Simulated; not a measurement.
# Effective band structure of Cu2GeSe3, part 2 of 2

How much of the parent's band structure survives the superstructure in Cu2GeSe3?

DFT, LDA, plane-wave PAW, default files, scalar-relativistic.

So far: The structure; Unfolding onto the small cell.

### Step 2. Unfolding onto the small cell (continued)

Maxima picked by a test of local sharpness, so broad peaks and shoulders can be missing; peaks within 0.45 eV of a curve's cut are left out. Valence peaks, by row:

| photon energy (eV) | binding energy (eV) | height (% of the maximum within 13 eV) | main shell | its share (%) |
| --- | --- | --- | --- | --- |
| 21.2 | 9.15 | 5.501 | Se 4p | 96.32 |
| 21.2 | 8.55 | 6.901 | Se 4p | 96.88 |
| 21.2 | 5.4 | 26.25 | Se 4p | 90 |
| 21.2 | 4.25 | 35.56 | Se 4p | 83.25 |
| 21.2 | 3.7 | 100 | Se 4p | 75.41 |
| 21.2 | 2.4 | 71.2 | Cu 3d | 94.04 |
| 21.2 | 2.1 | 30.69 | Cu 3d | 70.91 |
| 21.2 | 1.75 | 26.23 | Cu 3d | 57.4 |
| 21.2 | 1 | 23.18 | Se 4p | 70.4 |
| 100 | 25.65 | 195.9 | Ge 3d | 99.99 |
| 100 | 3.7 | 36.9 | Cu 3d | 96.03 |
| 100 | 2.4 | 100 | Cu 3d | 99.85 |
| 100 | 1.75 | 22.77 | Cu 3d | 98.61 |
| 1487 | 25.65 | 447.8 | Ge 3d | 99.95 |
| 1487 | 14.55 | 10.68 | Se 4s | 80.73 |
| 1487 | 13.7 | 32.82 | Se 4s | 92.07 |
| 1487 | 13.4 | 31.46 | Se 4s | 94.01 |
| 1487 | 9.1 | 7.985 | Ge 4s | 50.64 |
| 1487 | 8.55 | 9.954 | Ge 4s | 45 |
| 1487 | 5.4 | 14.4 | Se 4p | 73.97 |
| 1487 | 4.25 | 20.89 | Se 4p | 63.87 |
| 1487 | 3.7 | 69.23 | Cu 3d | 49.77 |
| 1487 | 2.4 | 100 | Cu 3d | 97.08 |
| 1487 | 2.1 | 37.16 | Cu 3d | 84.9 |
| 1487 | 1.75 | 28.4 | Cu 3d | 76.87 |
| 1487 | 1.05 | 17.78 | Cu 3d | 54.35 |
| 9252 | 25.65 | 143.8 | Ge 3d | 99.1 |
| 9252 | 14.55 | 87.02 | Se 4s | 84.14 |
| 9252 | 13.7 | 267.1 | Se 4s | 96.11 |
| 9252 | 13.4 | 256.1 | Se 4s | 98.14 |
| 9252 | 9.1 | 50.46 | Ge 4s | 64.43 |
| 9252 | 8.55 | 62.58 | Ge 4s | 57.55 |
| 9252 | 5.4 | 40.26 | Se 4p | 68.54 |
| 9252 | 4.75 | 34.47 | Se 4p | 72.54 |
| 9252 | 4.25 | 44.99 | Se 4p | 76.85 |
| 9252 | 3.7 | 100 | Se 4p | 88.07 |
| 9252 | 2.4 | 37.6 | Cu 3d | 68.4 |
| 9252 | 2.1 | 31.1 | Se 4p | 31.74 |
| 9252 | 1.7 | 31.04 | Se 4p | 42.37 |
| 9252 | 1.05 | 26.89 | Se 4p | 69.55 |

The intensity has structure finer than the step of the table below, so its rows give means over 2 eV, whole bins alone (the curve runs from -27.1 to 1.38 eV). Peaks (eV: height): Se K-beta valence -4.1: 100.0; Se K-beta valence, E along x -4.1: 102; Se K-beta valence, E along y -4.1: 98.0; Se K-beta valence, E along z -4.1: 99.8; Se L3-N1 -13.6: 99.9.

Shapes are the site's partial DOS without matrix elements, which overweights lines from ligand s bands. Table of intensity by emission energy less the core level's binding energy, zero at the Fermi level; means over each step; 7 of 11 lines; values in % of the unpolarised maximum:

| emission energy less the core level's binding energy (eV) | Se K-beta valence | Se K-beta valence, E along x | Se K-beta valence, E along y | Se K-beta valence, E along z | Se L3-N1 | Ge K-beta valence | Ge K-beta valence, E along x |
| --- | --- | --- | --- | --- | --- | --- | --- |
| -26 | 0.553 | 0.545 | 0.564 | 0.550 | 0.302 | 0.614 | 0.580 |
| -24 | 0.633 | 0.629 | 0.639 | 0.630 | 0.358 | 0.788 | 0.743 |
| -22 | 0.763 | 0.760 | 0.767 | 0.759 | 0.535 | 1.08 | 1.01 |
| -20 | 0.977 | 0.971 | 0.986 | 0.972 | 0.940 | 1.64 | 1.53 |
| -18 | 1.32 | 1.31 | 1.35 | 1.32 | 2.13 | 2.99 | 2.83 |
| -16 | 2.03 | 1.95 | 2.11 | 2.03 | 10.3 | 8.60 | 8.69 |
| -14 | 3.24 | 3.13 | 3.40 | 3.21 | 69.2 | 30.8 | 25.6 |
| -12 | 4.73 | 4.65 | 4.89 | 4.64 | 15.6 | 15.3 | 10.9 |
| -10 | 10.8 | 10.5 | 11.4 | 10.5 | 4.44 | 9.20 | 8.00 |
| -8 | 21.2 | 19.8 | 22.3 | 21.5 | 4.48 | 17.1 | 17.1 |
| -6 | 56.0 | 55.8 | 56.5 | 55.8 | 1.92 | 64.8 | 67.2 |
| -4 | 91.6 | 93.5 | 89.9 | 91.5 | 2.10 | 81.4 | 82.3 |
| -2 | 57.5 | 59.1 | 55.9 | 57.6 | 3.92 | 43.6 | 46.7 |
| 0 | 33.1 | 34.8 | 31.5 | 32.6 | 1.45 | 20.3 | 20.8 |

Sums over each group's atoms; left-over states aren't shared out by site. Site centres, by row:

| group | element | shell | occupied states | centre of occupied part (eV) | centre up to the window's top (eV) |
| --- | --- | --- | --- | --- | --- |
| Se1 | Se | 4s | 1.805 | -12.96 | -11.62 |
| Se1 | Se | 4p | 4.426 | -4.127 | -2.611 |
| Se2 | Se | 4s | 3.604 | -12.7 | -11.36 |
| Se2 | Se | 4p | 9.2 | -3.747 | -2.477 |
| Ge4 | Ge | 4s | 1.474 | -9.181 | -6.612 |
| Ge4 | Ge | 4p | 2.19 | -5.94 | -0.6161 |
| Ge4 | Ge | 3d | 9.998 | -25.61 | -25.61 |
| Cu5 | Cu | 4s | 1.287 | -7.086 | -0.4238 |
| Cu5 | Cu | 3d | 19.57 | -2.487 | -2.41 |

ELF in the bc plane of the conventional cell at fractional x = 0.000, with atoms of Se and Ge and Cu within 0.2 Å of it. It is the smooth field of the valence electrons, not physical close to the nuclei.

Values, 8 rows by 16 columns, each cell a mean:
```
0.60 0.66 0.19 0.32 0.65 0.55 0.67 0.29 0.20 0.62 0.59 0.62 0.43 0.13 0.58 0.67
0.56 0.32 0.05 0.10 0.45 0.65 0.48 0.11 0.06 0.38 0.65 0.53 0.16 0.03 0.23 0.53
0.13 0.05 0.03 0.03 0.08 0.16 0.09 0.03 0.02 0.06 0.15 0.11 0.03 0.03 0.04 0.11
0.03 0.08 0.12 0.09 0.04 0.02 0.03 0.09 0.10 0.04 0.02 0.03 0.08 0.12 0.09 0.03
0.07 0.17 0.19 0.18 0.12 0.04 0.15 0.33 0.35 0.20 0.05 0.10 0.17 0.19 0.17 0.09
0.24 0.20 0.54 0.34 0.23 0.29 0.35 0.23 0.18 0.37 0.29 0.25 0.26 0.59 0.23 0.24
0.70 0.34 0.34 0.27 0.55 0.69 0.61 0.26 0.18 0.56 0.67 0.64 0.26 0.37 0.28 0.65
0.53 0.67 0.21 0.37 0.69 0.41 0.68 0.46 0.40 0.67 0.44 0.64 0.48 0.19 0.56 0.63
```
Columns run along b (11.7 Å), rows up along c (5.5 Å), edges of the conventional cell, whose origin can differ from the input's. Atoms in or near the plane, at fractional coordinates: Se at (0.00, 0.01), Se at (0.33, 0.00), Se at (0.67, 0.00), Ge at (0.50, 0.23), Cu at (0.17, 0.26), Cu at (0.83, 0.26).

Valence density in the bc plane of the conventional cell at fractional x = 0.000, with atoms of Se and Ge and Cu within 0.2 Å of it. It is the smooth field of the valence electrons, not physical close to the nuclei.

Values in e/Å³, 8 rows by 16 columns, each cell a mean:
```
 7  0  0  0  2 11  1  0  0  1  9  4  0  0  0  4
 0  0  0  0  0  0  0  0  0  0  0  0  0  0  0  0
 0  0  0  0  0  0  0  0  0  0  0  0  0  0  0  0
 0  0  0  0  0  0  0  0  0  0  0  0  0  0  0  0
 0  0  1  1  0  0  0  0  0  0  0  0  0  1  0  0
 0  1 25  9  0  0  0  6 10  0  0  0  4 29  2  0
 1  1 10  4  1  1  1  6 11  1  1  1  2 12  1  1
14  1  0  0  3 17  1  0  0  1 14  7  0  0  0  9
```
Columns run along b (11.7 Å), rows up along c (5.5 Å), edges of the conventional cell, whose origin can differ from the input's. Atoms in or near the plane, at fractional coordinates: Se at (0.00, 0.01), Se at (0.33, 0.00), Se at (0.67, 0.00), Ge at (0.50, 0.23), Cu at (0.17, 0.26), Cu at (0.83, 0.26).

Electrostatic potential energy in the bc plane of the conventional cell at fractional x = 0.000, with atoms of Se and Ge and Cu within 0.2 Å of it. With pseudopotentials it is smooth inside the atoms' cores, unlike the true potential.

Ten even steps from '0' (-37 eV) to '9' (13 eV), each cell a mean:
```
755899996577558999975676589999756
557999998555579999986555699999865
789999999877899999998777899999987
999999999999999999999999999999999
999999999999999999999999999999999
999999999999999999999999999999999
999999999999999999999999999999999
999999999999999999999999999999999
999976689999998777899999997668999
999720158999987433689999972015899
998500027999985201379999950002799
888500028988884100268889850002788
568741268755676212477656874126875
656887787556567645775565688788756
765899996577558888875776589999657
```
Columns run along b (11.7 Å; values clipped at the 3rd and 97th percentile), rows up along c (5.5 Å), edges of the conventional cell, whose origin can differ from the input's. Atoms in or near the plane, at fractional coordinates: Se at (0.00, 0.01), Se at (0.33, 0.00), Se at (0.67, 0.00), Ge at (0.50, 0.23), Cu at (0.17, 0.26), Cu at (0.83, 0.26).

Recipe: projected DOS times atomic cross section and asymmetry factor (unpolarised light, 60° from the beam), occupied states only, Fermi edge at 300 K, a Lorentzian width of 0.05 eV growing by 0 eV per eV of binding energy, and a resolution of 0.1 eV. Curves are cut 10 eV under the photon energy, above any shell that the free atom's threshold puts out of reach, or at the lower edge of the window: 11.2 eV at 21.2 eV, 27.1 eV at 100 eV, 27.1 eV at 1486.7 eV and 27.1 eV at 9251.7 eV. A star in tables and legends marks shells that hold the states left over by the projection (0.8 % of the filled ones), a stand-in for orbitals that the files don't project on. Matrix elements of the solid and inelastic losses aren't modelled, nor non-dipole terms, which matter above 3 keV.

Share of each shell in the spectrum's area (%), by photon energy:

| shell | 21.2 eV | 100 eV | 1486.7 eV | 9251.7 eV |
| --- | --- | --- | --- | --- |
| Se 4s | 0.0 | 1.7 | 11.6 | 51.4 |
| Se 4p | 64.7 | 1.6 | 18.3 | 24.7 |
| Ge 4s | 0.0 | 0.3 | 2.2 | 9.1 |
| Ge 4p | 3.1 | 0.1 | 1.5 | 1.8 |
| Ge 3d | 0.0 | 33.3 | 36.4 | 6.0 |
| Cu 4s | 0.1 | 0.1 | 0.7 | 2.8 |
| Cu 3d | 32.1 | 62.8 | 29.2 | 4.0 |

States with weight above 0.08 nearest the zero at Γ of the zone, within the window kept, -9.0 to 3.6 eV (levels that the program groups as degenerate share a row):

| E (eV) | weight, total |
| --- | --- |
| -2.42 | 0.59 |
| -2.38 | 0.45 |
| -2.28 | 0.20 |
| -0.73 | 0.54 |
| -0.06 | 0.81 |
| 0.00 | 0.82 |
| 0.18 | 0.79 |
| 1.62 | 0.43 |
| 2.98 | 0.61 |
| 3.64 | 0.41 |

States with weight above 0.08 nearest the zero at X of the zone, within the window kept, -9.0 to 3.6 eV (levels that the program groups as degenerate share a row):

| E (eV) | weight, total |
| --- | --- |
| -2.65 | 0.54 |
| -2.46 | 0.33 |
| -2.36 | 0.56 |
| -2.22 | 0.17 |
| -2.06 | 0.49 |
| -1.69 | 0.59 |
| -1.46 | 0.41 |
| -1.28 | 0.10 |
| 1.11 | 0.43 |
| 1.60 | 0.84 |

States with weight above 0.08 nearest the zero at U of the zone, within the window kept, -9.0 to 3.6 eV (levels that the program groups as degenerate share a row):

| E (eV) | weight, total |
| --- | --- |
| -2.39 | 0.46 |
| -2.32 | 0.29 |
| -2.26 | 0.33 |
| -2.13 | 0.41 |
| -1.78 | 0.38 |
| -1.61 | 0.38 |
| -1.01 | 0.12 |
| -0.65 | 0.17 |
| 0.69 | 0.26 |
| 2.14 | 0.46 |

States with weight above 0.08 nearest the zero at K of the zone, within the window kept, -9.0 to 3.6 eV (levels that the program groups as degenerate share a row):

| E (eV) | weight, total |
| --- | --- |
| -2.32 | 0.39 |
| -2.30 | 0.60 |
| -2.11 | 0.45 |
| -1.94 | 0.46 |
| -1.58 | 0.49 |
| -1.43 | 0.28 |
| -1.06 | 0.13 |
| -0.91 | 0.09 |
| 0.98 | 0.26 |
| 1.85 | 0.12 |

At this lattice the functional leaves a pressure of -3.4 GPa, which narrows the bands against the functional's own equilibrium. At the Fermi level the DOS is 0.74 states/eV a cell, and on the broadened curves Se 4p holds 50 % of the total there.

### Step 3. Outcome

| Item | Value |
| --- | --- |
| least gap of the main run, on its meshes and path | under 0.05 eV or none |
| weight of the stored levels near the edges (6 eV each way at most) held by levels of under half a state | 54 %, in 16.1 levels a point |
| strongest listed peak within 13 eV of the zero, at 1486.7 eV | 2.4 eV binding, mostly Cu 3d |
| strongest listed peak within 13 eV of the zero, at 21.2 eV | 3.7 eV binding, mostly Se 4p |
| Cu 3d centre of the filled part | -2.49 eV (9.8 states an atom) |

In words: In Cu2GeSe3, 4 % of the unfolded weight of the stored levels near the edges (6 eV each way at most) lies in levels of weight 0.8 or more, which follow one band of the small cell, and 54 % in levels under 0.5; close or degenerate levels can share a band's weight without a visible splitting, and the cell has no clear gap on its mesh. At 21.2 eV the valence spectrum has its highest listed peaks within 10.8 eV at 2.1 eV (Cu 3d), 2.4 eV (Cu 3d), 3.7 eV (Se 4p), 4.2 eV (Se 4p) and 5.4 eV (Se 4p). At 1486.7 eV the valence spectrum has its highest listed peaks within 13 eV at 1.8 eV (Cu 3d), 2.1 eV (Cu 3d), 2.4 eV (Cu 3d) and 3.7 eV (mixed, Cu 3d leading), and the deeper Ge 3d line at 25.6 eV is higher still (without the spin–orbit splitting that a measurement shows). The shell named is the one with most of the intensity, cross sections included, not always the one with most states there. In the main run, from 1486.7 eV towards hard X-rays the Se 4s share grows by 40 points, as its cross section falls more slowly with photon energy than those of the shells it gains on. The structure comes from a computed Materials Project entry, not from a measurement. Semilocal functionals put filled localised shells such as Ge 3d too near the top of the filled states. The small cell is a construct: the lattice that results if the sites told apart by the superstructure are taken as alike. No such crystal need exist. Point labels of the unfolded spectra are those of the small cell's ideal zone; band tables of other cells use their own zones, and a strained cell shifts the points a little. In an ordered cell, fractional weights come from the new period, which folds the small cell's bands onto each other and mixes them.

Cost of the run (SCF, states at listed k-points, bands and DOS, LDA, Cu2GeSe3, 6 atoms, k-mesh 10×10×10, cutoff 420 eV, dense mesh 14×14×14): 87 s of wall time on 4 threads of Intel Xeon Platinum 8488C (Sapphire Rapids), shared host.

[Logs are printed without paths, hosts, clocks, repeated set-up lines and the standing remarks that a program may print on its own settings, such as how far it seeks lower states.]

[Hosts, paths, dates, database ids (printed as entryN), source tags and the programs' standing remarks are cut or masked in the printed files.]

[Maps of the electrostatic potential energy from the program leave out the sawtooth potential of an applied field or a dipole correction, so their vacuum need not be flat; work functions include it.]
